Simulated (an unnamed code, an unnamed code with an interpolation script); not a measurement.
# Te2Mo (P6_3/mmc): quasiparticle bands by Wannier interpolation

Aim: the G0W0 bands of Te2Mo (P6_3/mmc) along the symmetry lines, with the gap off the mesh.

Program: the unnamed code. Level of theory: LDA, Wannier functions and G0W0, plane waves, PAW. Results are calculated unless marked as measured.

**Experimental background.**

- Gap 0.83 ± 0.05 eV: smallest (indirect) gap from electron and hole threshold voltage difference; ionic-liquid gated field-effect transistor; 270 K; film (exfoliated flakes 20-40 nm thick on SiO2/Si) (“Surface transport and band gap structure of exfoliated 2H-MoTe2 crystals”, 2014, arxiv:1407.1219).

- Gap 1.06 eV: direct gap at K (A transition); photoreflectance; 295 K; bulk crystal (commercial Bridgman-grown bulk crystal) (“Photoacoustic and modulated reflectance studies of indirect and direct band gap in van der Waals crystals”, 2017, pmc:5684221).

- Gap 0.88 ± 0.05 eV: indirect optical gap from extrapolated square root of absorption; phonon energy not resolved; optical transmission spectroscopy; 300 K; bulk crystal (exfoliated flakes 32 nm to 20 um thick, from chemical vapour transport crystal) (“Surface transport and band gap structure of exfoliated 2H-MoTe2 crystals”, 2014, arxiv:1407.1219).

- Gap 0.94 eV: indirect optical gap from PL (phonon-assisted emission peak); photoluminescence; 300 K; bulk crystal (thick exfoliated flake, about 50 layers or more) (“Direct versus indirect band gap emission and exciton-exciton annihilation in atomically thin molybdenum ditelluride (MoTe2)”, 2016, arxiv:1602.03071).

- Gap 1.03 eV: direct optical gap (A exciton hot luminescence) from PL; photoluminescence; 300 K; bulk crystal (thick exfoliated flake, about 50 layers or more) (“Direct versus indirect band gap emission and exciton-exciton annihilation in atomically thin molybdenum ditelluride (MoTe2)”, 2016, arxiv:1602.03071).

This is a selection; 1 further report is not listed.

### 1. The structure

It takes space group P6_3/mmc (No. 194, hexagonal). The conventional cell has a = 3.518 Å, b = 3.518 Å, c = 13.974 Å, α = 90.00°, β = 90.00°, γ = 120.00°. Nearest to Te lie 3 Mo at 2.72 Å. Mo has 6 Te at 2.72 Å nearest. Farther neighbours and most contacts between anions are not listed.

The cell and positions come from the Crystallography Open Database and are kept as given unless a step says otherwise. Spin-orbit coupling is left out unless a step names it.

### 2. LDA bands

Levels along a band path, at the cheap level, show where the edges lie and whether the meshes to come will hold them.

This step: DFT, LDA, plane waves, PAW; PAW set soft_1.

input.yaml

```yaml
crystal:
  lattice:
    - [3.5182, 0.0, 0.0]
    - [-1.7591, 3.0468505756, 0.0]
    - [0.0, 0.0, 13.9736]
  atoms:
    - { symbol: Te, position: [0.3333333333, 0.6666666667, 0.621] }
    - { symbol: Te, position: [0.6666666667, 0.3333333333, 0.121] }
    - { symbol: Te, position: [0.3333333333, 0.6666666667, 0.879] }
    - { symbol: Te, position: [0.6666666667, 0.3333333333, 0.379] }
    - { symbol: Mo, position: [0.3333333333, 0.6666666667, 0.25] }
    - { symbol: Mo, position: [0.6666666667, 0.3333333333, 0.75] }
kpoints:
  mp_grid: { grid: [6, 6, 2] }
  band_path:
    path:
      - [[0.0, 0.0, 0.0], [0.5, 0.0, 0.0], [0.33333333, 0.33333333, 0.0], [0.0, 0.0, 0.0], [0.0, 0.0, 0.5], [0.5, 0.0, 0.5], [0.33333333, 0.33333333, 0.5], [0.0, 0.0, 0.5]]
      - [[0.5, 0.0, 0.5], [0.5, 0.0, 0.0]]
      - [[0.33333333, 0.33333333, 0.5], [0.33333333, 0.33333333, 0.0]]
    npoints: 10
hamiltonian:
  xc: lda
  pseudopotentials: { kind: paw, paw: { folder: soft_1 }, xc_functional: pbe }
scf:
  occupations: { method: fermi_dirac, width: 0.02 }
  n_extra_bands: 79
output:
  eigenvalues: true
  forces: true
  stress: true
  fatbands: true
  write_density: true
  write_potential: true
  elf: true
  volumetric_format: npy
```

Command:

```bash
$ dft run input.yaml --threads 3 --pin off --max-ram 92160MiB --backend cuda --events-out ev --progress --plain --runs-dir out --devices 1 --max-vram 13GiB
```

Numbers of over 12 decimals in the logs are rounded to 6 here.

What it wrote:

```text
scf.n_extra_bands = 79 over 46 filled bands (N_el = 92.0): the run solves 125 bands
GPUs: using 1 of 1 available (devices: 1).
Engine: dft, x86_64-unknown-linux-gnu
Pseudopotentials: kind: paw
Pseudopotential: Te, paw, valence charge 16, recommended cutoff 420 eV (normal), soft_1/Te.paw
Pseudopotential: Mo, paw, valence charge 14, recommended cutoff 420 eV (normal), soft_1/Mo.paw
Functional definition: SPW92
  exchange = slater_x
  correlation = pw_c
device memory: the entry about to start is reckoned to put 5.8 GiB on a device that reports 58.6 GiB free (of which the cap on the GPU budget leaves the run 13.0 GiB)
GPU FFT provider: cuFFT
GPU libraries: cuBLAS 13.8.2, cuFFT 12.4.0, cuSOLVER 12.3.4
Crystal: 6 atoms, lattice volume = 149.789 Å³
Basis set: ecut = 420 eV, 2909 PW (Γ)
Bands: 125, of which v1, the nominal top of the filled ones, is band 46 counted from 1 (45 counted from 0)
Symmetry: 24 space group operations
Space group: P63/mmc (ITA 194), of the structure as read, at distance tolerance 5.3e-5 Å
k-points: 14 of 72
Non-local potential: Te, projectors of the file, l = 0: 2, l = 1: 2, l = 2: 2, l = 3: 1
Non-local potential: Mo, projectors of the file, l = 0: 3, l = 1: 2, l = 2: 2, l = 3: 1
PAW form: soft (Blöchl's): semilocal exchange-correlation on the pseudo side does not see the compensation charge
PAW frozen core: Te, regenerated for the run's functional, and the local potential with it (the file was generated under x = pbe(κ = 0.804, μ = 0.219515), c = pbe(β = 0.066725))
PAW frozen core: Mo, regenerated for the run's functional, and the local potential with it (the file was generated under x = pbe(κ = 0.804, μ = 0.219515), c = pbe(β = 0.066725))
PAW one-centre angular grid: Te, 590 points (default); XC on 64 Gauss nodes
PAW one-centre angular grid: Mo, 590 points (default); XC on 64 Gauss nodes
Initial density: superposition of atomic densities (chi_scale 0.1, normalization cell, long waves kept (reshape's long-wave potential 0.01 eV rms))
Initial wavefunctions: pseudopotential atomic-orbital guess
GPU buffer pool allocated for 55296 grid points (all kernels)
GPU transforms: local potential and band sums: pruned to the plane-wave sphere, on 24×24×96
Functional: x = slater, c = lda
SCF iter   1: F=—  HF=-36998.305973 eV  |F-HF|=—  |Δ(HF+E_count)|=         —  Δρ=5.70e-2  dr2=7.11e0  ethr=3.10e-3  ⟨swp⟩=6.1  Hψ=8846  notcnv=0  defer=831
preconditioner: auto → Resta (q_TF=auto, 2.515 Å⁻¹)  ε∞=1.7  [insulator: Δε(μ)=0.750 eV  Ē_g=21.455 eV  σ=0.020 eV  W_gap=1.00  n_scr=52 (ndim 8)  ℏωp=18.2 eV  f_vac=0.007  D(μ)=0.00/eV (n_scr^D=0)  ε∞_Penn≈1.7]
SCF iter   2: F=—  HF=-36996.887498 eV  |F-HF|=—  |Δ(HF+E_count)|=    1.42e0  Δρ=2.76e-2  dr2=2.15e0  ethr=3.10e-3  ⟨swp⟩=2.0  Hψ=2123  notcnv=0  defer=1004
SCF iter   3: F=—  HF=-36996.580871 eV  |F-HF|=—  |Δ(HF+E_count)|=   3.07e-1  Δρ=6.95e-3  dr2=8.36e-2  ethr=2.33e-3  ⟨swp⟩=2.0  Hψ=911  notcnv=0  defer=1004
SCF iter   4: F=—  HF=-36996.560951 eV  |F-HF|=—  |Δ(HF+E_count)|=   1.99e-2  Δρ=1.60e-3  dr2=2.02e-3  ethr=9.09e-5  ⟨swp⟩=2.0  Hψ=2039  notcnv=0  defer=1005
SCF iter   5: F=—  HF=-36996.560968 eV  |F-HF|=—  |Δ(HF+E_count)|=   1.72e-5  Δρ=3.35e-4  dr2=2.87e-4  ethr=2.19e-6  ⟨swp⟩=2.0  Hψ=1462  notcnv=0  defer=1005
SCF iter   6: F=—  HF=-36996.561044 eV  |F-HF|=—  |Δ(HF+E_count)|=   7.54e-5  Δρ=5.83e-5  dr2=3.59e-6  ethr=3.12e-7  ⟨swp⟩=2.0  Hψ=835  notcnv=0  defer=1005
SCF iter   7: F=—  HF=-36996.561094 eV  |F-HF|=—  |Δ(HF+E_count)|=   5.03e-5  Δρ=9.76e-6  dr2=2.84e-7  ethr=3.90e-9  ⟨swp⟩=2.0  Hψ=1077  notcnv=0  defer=1005
SCF iter   8: F=-36996.561094 eV  HF=-36996.561094 eV  |F-HF|=1.98e-8  |Δ(HF+E_count)|=   2.31e-8  Δρ=2.85e-6  dr2=2.19e-8  ethr=1.09e-10  ⟨swp⟩=24.4  Hψ=19513  notcnv=0
SCF 1 converged in 8 iterations: F = -36996.561094 eV  dr2 = 2.19e-8
[...]
device memory: the entry about to start is reckoned to put 4.7 GiB on a device that reports 58.6 GiB free (of which the cap on the GPU budget leaves the run 13.0 GiB)
NSCF: frozen V_eff on 93 k-points
SCF converged after 8 iterations
Free energy (F): -36996.561094 eV
Harris-Foulkes:  -36996.561094 eV  (|F-HF|=1.98e-8)
Internal energy: -36996.561094 eV  (E = F + TS)
E sigma→0 (E₀):  -36996.561094 eV
Fermi energy:    12.524852 eV
--- Per-component energies (eV) ---
  E_band       = -1168.079069
  E_kinetic    = 1541.772272
  E_local      = -8878.234931  (includes V_loc(G=0)·N_el)
  E_nonlocal   = 597.429011
  E_hartree    = 4173.316709
  E_xc         = -839.282695
  E_vxc        = -850.199907  (∫ρ·V_xc dr)
  E_paw        = -24278.600436  (= ΣΔE_a)
  E_vpaw       = -1925.473656  (= ΣTr[D̂ρ^β])
  E_aug_tail   = 0.000391  (compensation charges beyond the density's cutoff)
  E_ewald      = -9316.621616
  E_core_change = 3.660200  (= ΣΔE_core)
  E_smearing   = -0.000000  (= −TS)
  E_closure    = 0.000000  (closes the sum)
  Σ components = -36996.561094   (vs F -36996.561094, Δ=0.00e0)
--- Forces (eV/Å), atoms counted from 1 ---
  atom   1  Te     0.00000000     0.00000000     0.28986750
  atom   2  Te    -0.00000000    -0.00000000     0.28986750
  atom   3  Te     0.00000000     0.00000000    -0.28986750
  atom   4  Te    -0.00000000    -0.00000000    -0.28986750
  atom   5  Mo    -0.00000000     0.00000000     0.00000000
  atom   6  Mo    -0.00000000    -0.00000000     0.00000000
  max |Σ_I F_I| component: 1.39e-17 eV/Å
--- Stress (GPa, compression-positive) ---
       -3.036364      -0.000000       0.000000
        0.000000      -3.036364       0.000000
        0.000000       0.000000      -3.016642
  P = ⅓ Tr σ = -3.0298 GPa (-30.298 kbar)
--- Band table (eV; the first three rows and the last of 14) ---
  k-point 0: bands = [... 42 lower, 11.1285, 11.1285, 11.8308, 12.1440, 15.0257, 15.0257, 15.1576, 15.1576, ... 75 higher]
  k-point 1: bands = [... 42 lower, 11.1109, 11.1109, 12.0657, 12.0657, 15.0630, 15.0630, 15.0630, 15.0630, ... 75 higher]
  k-point 2: bands = [... 42 lower, 10.9206, 11.1534, 11.6979, 11.8720, 13.9096, 14.1834, 14.2233, 14.4606, ... 75 higher]
  k-point 13: bands = [... 42 lower, 10.1563, 10.1563, 11.9199, 11.9199, 13.1034, 13.1034, 13.7601, 13.7601, ... 75 higher]
```

The job ended after 12 s (1 × NVIDIA H100 80GB HBM3 (shared by 6 runs) with 3 threads of AMD EPYC 7R13 (Zen 3), shared host; peak memory 1.1 GiB; 20 s of CPU time).

This step gave:

| Item | Value |
| --- | --- |
| pressure | -3.030 GPa |
| filled bands | 46 |
| gap | 0.6845 eV |
| valence top at | Γ |
| conduction bottom at | k = (0.200, 0.200, 0.000) |
| least direct gap | 1.032 eV |

The gap is indirect, with the least direct gap 0.35 eV higher.

Valence density in the ac plane at fractional y = 0.333, with atoms of Te and Mo within 0.2 Å of it. It is the smooth field of the valence electrons, not physical close to the nuclei.

Values in e/Å³, 24 rows by 14 columns, each cell a mean:
```
 0  0  0  0  0  0  0  0  0  0  0  0  0  0
 0  0  0  0  0  0  0  0  0  0  0  0  0  0
 0  0  0  0  0  0  0  0  0  0  0  0  0  0
 0  0  0  0  0  0  0  0  0  0  0  0  0  0
 0  0  0  0  0  0  0  1  2  2  2  1  1  0
 0  0  0  0  0  0  1  4  6  7  6  5  2  1
 0  0  0  0  0  0  1  3  5  5  5  4  2  1
 0  0  0  0  0  0  0  1  1  1  1  1  0  0
 0  0  0  0  0  0  0  0  0  0  0  0  0  0
 0  0  0  0  0  0  0  0  0  0  0  0  0  0
 0  0  0  0  0  0  0  0  0  0  0  0  0  0
 0  0  0  0  0  0  0  0  0  0  0  0  0  0
 0  0  0  0  0  0  0  0  0  0  0  0  0  0
 0  0  0  0  0  0  0  1  2  3  2  1  1  0
 0  0  0  0  0  0  1  4 10 15 13  6  2  1
 0  0  0  0  0  0  1  2  6  8  7  3  1  1
 0  0  0  0  0  0  0  0  1  1  1  1  0  0
 0  0  0  0  0  0  0  0  0  0  0  0  0  0
 0  0  0  0  0  0  0  0  0  0  0  0  0  0
 0  0  0  0  0  0  0  1  1  2  2  1  1  0
 0  0  0  0  0  0  1  4  9 13 11  5  2  1
 0  0  0  0  0  0  1  3  8 11  9  5  2  1
 0  0  0  0  0  0  0  1  1  1  1  1  0  0
 0  0  0  0  0  0  0  0  0  0  0  0  0  0
```
Columns run along a (3.5 Å), rows up along c (14.0 Å). Atoms in or near the plane, at fractional coordinates: Te at (0.67, 0.12), Te at (0.67, 0.38), Mo at (0.67, 0.75).

Electrostatic potential energy in the ac plane at fractional y = 0.333, with atoms of Te and Mo within 0.2 Å of it. With pseudopotentials it is smooth inside the atoms' cores, unlike the true potential.

Values in eV, 24 rows by 14 columns, each cell a mean:
```
 15  15  15  15  15  16  16  16  16  16  16  16  16  16
 11  10   9   9  11  13  14  15  16  16  16  15  15  13
  7   2  -1   0   5   9  12  14  15  15  15  15  13  11
  8   6   4   5   8  10  11  12  11  11  11  12  12  11
 11  12  12  12  11   9   4  -8 -16 -20 -19 -12  -1   7
  9  13  14  14  11   3 -15 -33 -33 -33 -33 -33 -25  -5
 10  13  14  14  11   5  -9 -28 -32 -33 -33 -30 -19  -1
 11  11  10  10  11  10   8   2  -3  -7  -5   0   6   9
  7   3   0   1   6   9  12  13  13  13  13  13  12  11
  8   4   2   3   7  10  13  15  15  16  16  15  14  11
 13  12  12  12  13  14  15  16  16  16  16  16  15  14
 16  16  16  16  16  16  16  16  16  16  16  16  16  16
 16  16  16  16  16  15  14  12  11  10  10  12  13  15
 12  14  15  15  13  10   1 -12 -15 -14 -14 -14  -5   6
  8  13  14  14  10   0 -18 -13  10  15  14  -2 -20  -9
 10  13  14  13  11   5 -10 -18  -7  -1  -3 -15 -16  -2
 11  10  10  10  11  10   9   3  -2  -4  -4   1   6  10
  8   4   2   3   6  10  12  13  13  13  13  13  12  11
  9   6   4   5   8  10  11  12  11  11  11  12  12  11
 11  12  12  12  11   9   4  -7 -12 -13 -13  -9  -1   7
  9  13  14  14  10   2 -16 -15   4  11   9  -7 -20  -7
  9  13  14  14  11   3 -14 -17   0   7   5 -10 -19  -5
 14  15  16  15  14  12   8  -1  -7 -10  -9  -4   4  10
 16  16  16  16  16  16  15  15  14  14  14  14  15  15
```
Columns run along a (3.5 Å; values clipped at the 3rd and 97th percentile), rows up along c (14.0 Å). Atoms in or near the plane, at fractional coordinates: Te at (0.67, 0.12), Te at (0.67, 0.38), Mo at (0.67, 0.75).

### 3. Wannier functions (Mo:4d Te:5p) on 12×12×4

Localised functions give a small Hamiltonian that interpolates between mesh points at no cost.

This step: maximally localised Wannier functions, LDA, plane waves, PAW; PAW set soft_1.

input.yaml, the sections that differ from step 2:

```yaml
kpoints:
  mp_grid: { grid: [6, 6, 2] }
scf:
  occupations: { method: fixed }
  n_extra_bands: 79
output:
  wannier:
    kmesh: [12, 12, 4]
    projections: [{ species: Mo, l: d, shell: 4 }, { species: Te, l: p, shell: 5 }]
    minimise: true
    write_hr: true
    seedname: w
    conv_tol: 1.0e-06
    max_iter: 20000
    stability_check: false
    disentanglement:
      window: [6.11, 18.03]
      frozen_window: [6.11, 15.03]
      conv_tol: 1.0e-08
# crystal, hamiltonian: as in step 2
```

What it wrote:

```text
[...]
GPUs: using 1 of 1 available (devices: 1).
[...]
GPU FFT provider: cuFFT
GPU libraries: cuBLAS 13.8.2, cuFFT 12.4.0, cuSOLVER 12.3.4
Crystal: 6 atoms, lattice volume = 149.789 Å³
Basis set: ecut = 420 eV, 2909 PW (Γ)
Bands: 125, of which v1, the nominal top of the filled ones, is band 46 counted from 1 (45 counted from 0)
Symmetry: 24 space group operations
[...]
k-points: 14 of 72
[...]
GPU buffer pool allocated for 55296 grid points (all kernels)
[...]
SCF iter   1: F=—  HF=-36998.306678 eV  |F-HF|=—  |Δ(HF+E_count)|=         —  Δρ=5.70e-2  dr2=7.10e0  ethr=3.10e-3  ⟨swp⟩=4.9  Hψ=6151  notcnv=0  defer=1047
[...]
SCF iter   8: F=-36996.561094 eV  HF=-36996.561094 eV  |F-HF|=3.47e-9  |Δ(HF+E_count)|=   2.53e-7  Δρ=5.09e-6  dr2=3.66e-8  ethr=1.09e-10  ⟨swp⟩=18.7  Hψ=19063  notcnv=0
SCF 1 converged in 8 iterations: F = -36996.561094 eV  dr2 = 3.66e-8
[...]
NSCF: frozen V_eff on 14 k-points
the band table was solved once the SCF had ended and its energy, with any forces and stress, was formed, with the checks that follow a solve (7061 applications of the Hamiltonian). They found nothing against the state; the energy, forces and stress were not computed again (output.eigenvalues in the input reference)
[...]
the Wannier pass solved 61 of the 576 points of its mesh, and has the states at the others by symmetry: states obtained by the crystal's operations at points that were solved too leave a residual of 4.20e-13 eV (read by the count's bands and the next), within 6.67e-6 eV
SCF converged after 8 iterations
Free energy (F): -36996.561094 eV
[...]
Internal energy: -36996.561094 eV  (E = F + TS)
E sigma→0 (E₀):  -36996.561094 eV
Fermi energy:    12.144003 eV
[...]
--- Band table (eV; the first three rows and the last of 14) ---
  k-point 0: bands = [... 42 lower, 11.1285, 11.1285, 11.8308, 12.1440, 15.0257, 15.0257, 15.1576, 15.1576, ... 75 higher]
  k-point 1: bands = [... 42 lower, 11.1109, 11.1109, 12.0657, 12.0657, 15.0630, 15.0630, 15.0630, 15.0630, ... 75 higher]
  k-point 2: bands = [... 42 lower, 10.9206, 11.1534, 11.6979, 11.8720, 13.9096, 14.1834, 14.2234, 14.4606, ... 75 higher]
  k-point 13: bands = [... 42 lower, 10.1563, 10.1563, 11.9200, 11.9200, 13.1035, 13.1035, 13.7601, 13.7601, ... 75 higher]
Wannier search: line search 1 of at most 20000: gauge-dependent spread (as the search counts it) 4.2026767 Å², largest recent change 2.2e-1 Å² against conv_tol 1.0e-6 Å², 0 stops escaped
[...]
```

It took 75 s on 1 × NVIDIA H100 80GB HBM3 (shared by 6 runs) with 3 threads; peak memory 2.2 GiB; 97 s of CPU time.

This step gave:

```
gauge-invariant spread     : 52.38 Å²
diagonal spread            : 0.08915 Å²
off-diagonal spread        : 3.485 Å²
total spread               : 55.95 Å²
least projectability       : 0.5745
localisation steps         : 2090
disentanglement steps      : 33
r.m.s. interpolation error : 0.001125 eV
r.m.s. error near the gap  : 0.001354 eV
```

Near the gap the model misses directly solved bands by 1.4 meV r.m.s. and by 16 meV at most in the window tested. This tests the starting bands, not the corrections carried with them.

Wannier functions, by row:

```csv
function,x (Å),y (Å),z (Å),spread (Å²),nearest atom,distance (Å)
1,0,2.038,3.493,1.704,Mo5,0.007
2,0,1.976,3.493,2.349,Mo5,0.056
3,0,2.087,3.493,2.349,Mo5,0.056
4,0,1.899,3.493,1.978,Mo5,0.133
5,0,2.155,3.493,1.985,Mo5,0.124
6,1.759,1.009,10.48,1.704,Mo6,0.007
7,1.759,1.071,10.48,2.349,Mo6,0.056
8,1.759,0.959,10.48,2.349,Mo6,0.056
9,1.759,1.148,10.48,1.978,Mo6,0.133
10,1.759,0.892,10.48,1.985,Mo6,0.124
11,0,2.025,8.591,3.101,Te1,0.087
12,0,2.018,8.712,2.851,Te1,0.037
13,0,2.05,8.712,2.854,Te1,0.039
14,1.759,1.022,1.604,3.101,Te2,0.087
15,1.759,1.029,1.725,2.851,Te2,0.037
16,1.759,0.996,1.725,2.854,Te2,0.039
17,0,2.025,12.37,3.101,Te3,0.087
18,0,2.018,12.25,2.851,Te3,0.037
19,0,2.05,12.25,2.854,Te3,0.039
20,1.759,1.022,5.383,3.101,Te4,0.087
21,1.759,1.029,5.262,2.851,Te4,0.037
22,1.759,0.996,5.262,2.854,Te4,0.039
```

Frozen up to 2.88 eV; above it the model need not follow the bands. The electronic bands at the labelled points (eV, zero at the valence-band top):

```csv
point,band 43,band 44,band 45,band 46,band 47,band 48,band 49,band 50
Γ,-1.02,-1.02,-0.31,0.00,2.88,2.88,3.01,3.01
halfway,-1.14,-1.08,-0.90,-0.83,1.16,1.77,1.86,1.90
M,-1.00,-0.94,-0.60,-0.31,1.26,1.31,1.44,1.77
halfway,-1.94,-1.62,-0.52,-0.27,1.17,1.30,1.74,1.78
K,-1.82,-1.82,-0.32,-0.08,0.95,0.95,1.15,2.17
halfway,-1.09,-0.83,-0.82,-0.68,0.80,1.55,1.56,1.58
Γ,-1.02,-1.02,-0.31,0.00,2.88,2.88,3.01,3.01
halfway,-1.02,-1.02,-0.20,-0.02,2.89,2.89,2.97,2.97
A,-1.03,-1.03,-0.08,-0.08,2.92,2.92,2.92,2.92
halfway,-1.18,-1.18,-0.88,-0.88,1.44,1.44,1.99,1.99
L,-0.95,-0.95,-0.46,-0.46,1.28,1.28,1.62,1.62
halfway,-1.88,-1.88,-0.39,-0.39,1.25,1.25,1.79,1.79
H,-1.99,-1.99,-0.22,-0.22,0.96,0.96,1.62,1.62
halfway,-1.07,-1.07,-0.73,-0.73,1.09,1.09,1.70,1.70
A,-1.03,-1.03,-0.08,-0.08,2.92,2.92,2.92,2.92
jump to L,-0.95,-0.95,-0.46,-0.46,1.28,1.28,1.62,1.62
halfway,-0.98,-0.95,-0.56,-0.36,1.26,1.30,1.49,1.73
M,-1.00,-0.94,-0.60,-0.31,1.26,1.31,1.44,1.77
jump to H,-1.99,-1.99,-0.22,-0.22,0.96,0.96,1.62,1.62
halfway,-1.90,-1.90,-0.30,-0.13,0.96,0.96,1.28,1.99
K,-1.82,-1.82,-0.32,-0.08,0.95,0.95,1.15,2.17
```

The same for Kohn-Sham, solved directly:

```csv
point,band 43,band 44,band 45,band 46,band 47,band 48,band 49,band 50
Γ,-1.02,-1.02,-0.31,0.00,2.88,2.88,3.01,3.01
M,-1.00,-0.94,-0.60,-0.31,1.26,1.31,1.44,1.77
K,-1.82,-1.82,-0.32,-0.08,0.95,0.95,1.15,2.17
Γ,-1.02,-1.02,-0.31,0.00,2.88,2.88,3.01,3.01
A,-1.03,-1.03,-0.08,-0.08,2.92,2.92,2.92,2.92
L,-0.95,-0.95,-0.46,-0.46,1.28,1.28,1.62,1.62
H,-1.99,-1.99,-0.22,-0.22,0.96,0.96,1.62,1.62
A,-1.03,-1.03,-0.08,-0.08,2.92,2.92,2.92,2.92
L,-0.95,-0.95,-0.46,-0.46,1.28,1.28,1.62,1.62
M,-1.00,-0.94,-0.60,-0.31,1.26,1.31,1.44,1.77
H,-1.99,-1.99,-0.22,-0.22,0.96,0.96,1.62,1.62
K,-1.82,-1.82,-0.32,-0.08,0.95,0.95,1.15,2.17
```

[end of part 1 of 2]

[Paths, hosts, dates, memory and timing lines, banners, echoed tables and standing remarks are left out of the program output.]

[Logs are printed without paths, hosts, clocks, repeated set-up lines and the standing remarks that a program may print on its own settings, such as how far it seeks lower states.]

[Runs of the session that timed out or met a known fault of the program may be left out.]

[Hosts, paths, dates, database ids (printed as entryN), source tags and the programs' standing remarks are cut or masked in the printed files.]
